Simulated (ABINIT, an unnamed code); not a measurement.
Two runs on CsCaH3 (Pm-3m).

It takes space group Pm-3m (No. 221, cubic). The conventional cell has a = 4.621 Å, b = 4.621 Å, c = 4.621 Å, α = 90.00°, β = 90.00°, γ = 90.00°. Cs has 12 H at 3.27 Å nearest. Nearest to Ca lie 6 H at 2.31 Å. Nearest to H lie 2 Ca at 2.31 Å and 8 H at 3.27 Å and 4 Cs at 3.27 Å. Farther neighbours are not listed.

```xyz
5
Lattice="4.6212 0.0000 0.0000 0.0000 4.6212 0.0000 0.0000 0.0000 4.6212" Properties=species:S:1:pos:R:3 pbc="T T T"
Cs    0.0000    0.0000    0.0000
Ca    2.3106    2.3106    2.3106
H     2.3106    0.0000    2.3106
H     0.0000    2.3106    2.3106
H     2.3106    2.3106    0.0000
```

The cell and positions are those that the Materials Project relaxed with its own functionals (PBE, PBE+U or r2SCAN), kept fixed. Spin-orbit coupling is left out unless a run names it.

The first (ABINIT, G0W0 on LDA, norm-conserving files, 2×2×2 mesh, 76 bands, screening to 114.3 eV, Godby-Needs plasmon pole) moved the gap on the mesh from 2.81 eV to 5.09 eV.

Q: What gap does the second give (unnamed code, G0W0 on LDA, PAW, 2×2×2 mesh, 76 bands, screening to 114.29 eV, contour deformation)?

5.00 eV, that is −0.09 eV from the first. The starting gaps already differ by −0.02 eV, and the corrections by −0.06 eV.

In the G0W0 run levels were corrected at 2 k points alone, so a gap called «on the mesh» is the least over those, and an edge elsewhere would be missed.

The 2×2×2 mesh is coarse for this cell (its supercell is 9 Å along the shortest edge). The RPA ε∞ on it, from the LDA start, is 4.38; such meshes misread the long-range screening, most where the gap is narrow.

Wall times in the study that this comes from, which may hold more runs than are used here (LDA, CsCaH3, 5 atoms), all on 1 thread of Arm Neoverse V2, shared host:

| program | run | k-mesh | cutoff | bands | empty bands | screening cutoff | frequencies | wall time |
| --- | --- | --- | --- | --- | --- | --- | --- | --- |
| unnamed code | G0W0 | 2×2×2 | 420 eV | – | 65 | 114.3 eV | contour deformation | 3.3 s |

Each time is that of one step. Some steps read the files of earlier runs, which need not all be listed here.

[Paths, hosts, dates, memory and timing lines, banners, echoed tables and standing remarks are left out of the program output.]

[Logs are printed without paths, hosts, clocks, repeated set-up lines and the standing remarks that a program may print on its own settings, such as how far it seeks lower states.]

[Runs of the session that timed out or met a known fault of the program may be left out.]

[Hosts, paths, dates, database ids (printed as entryN), source tags and the programs' standing remarks are cut or masked in the printed files.]

[G0W0 gaps are taken among the corrected bands and points alone; a level outside them can change the order at an edge.]

[Where the unnamed code stands beside ABINIT at settings called matched, ABINIT's density can come from a denser mesh and the files from another edition; pairs whose starting gaps differed by over 0.03 eV were left out, so agreement reads better than it is.]
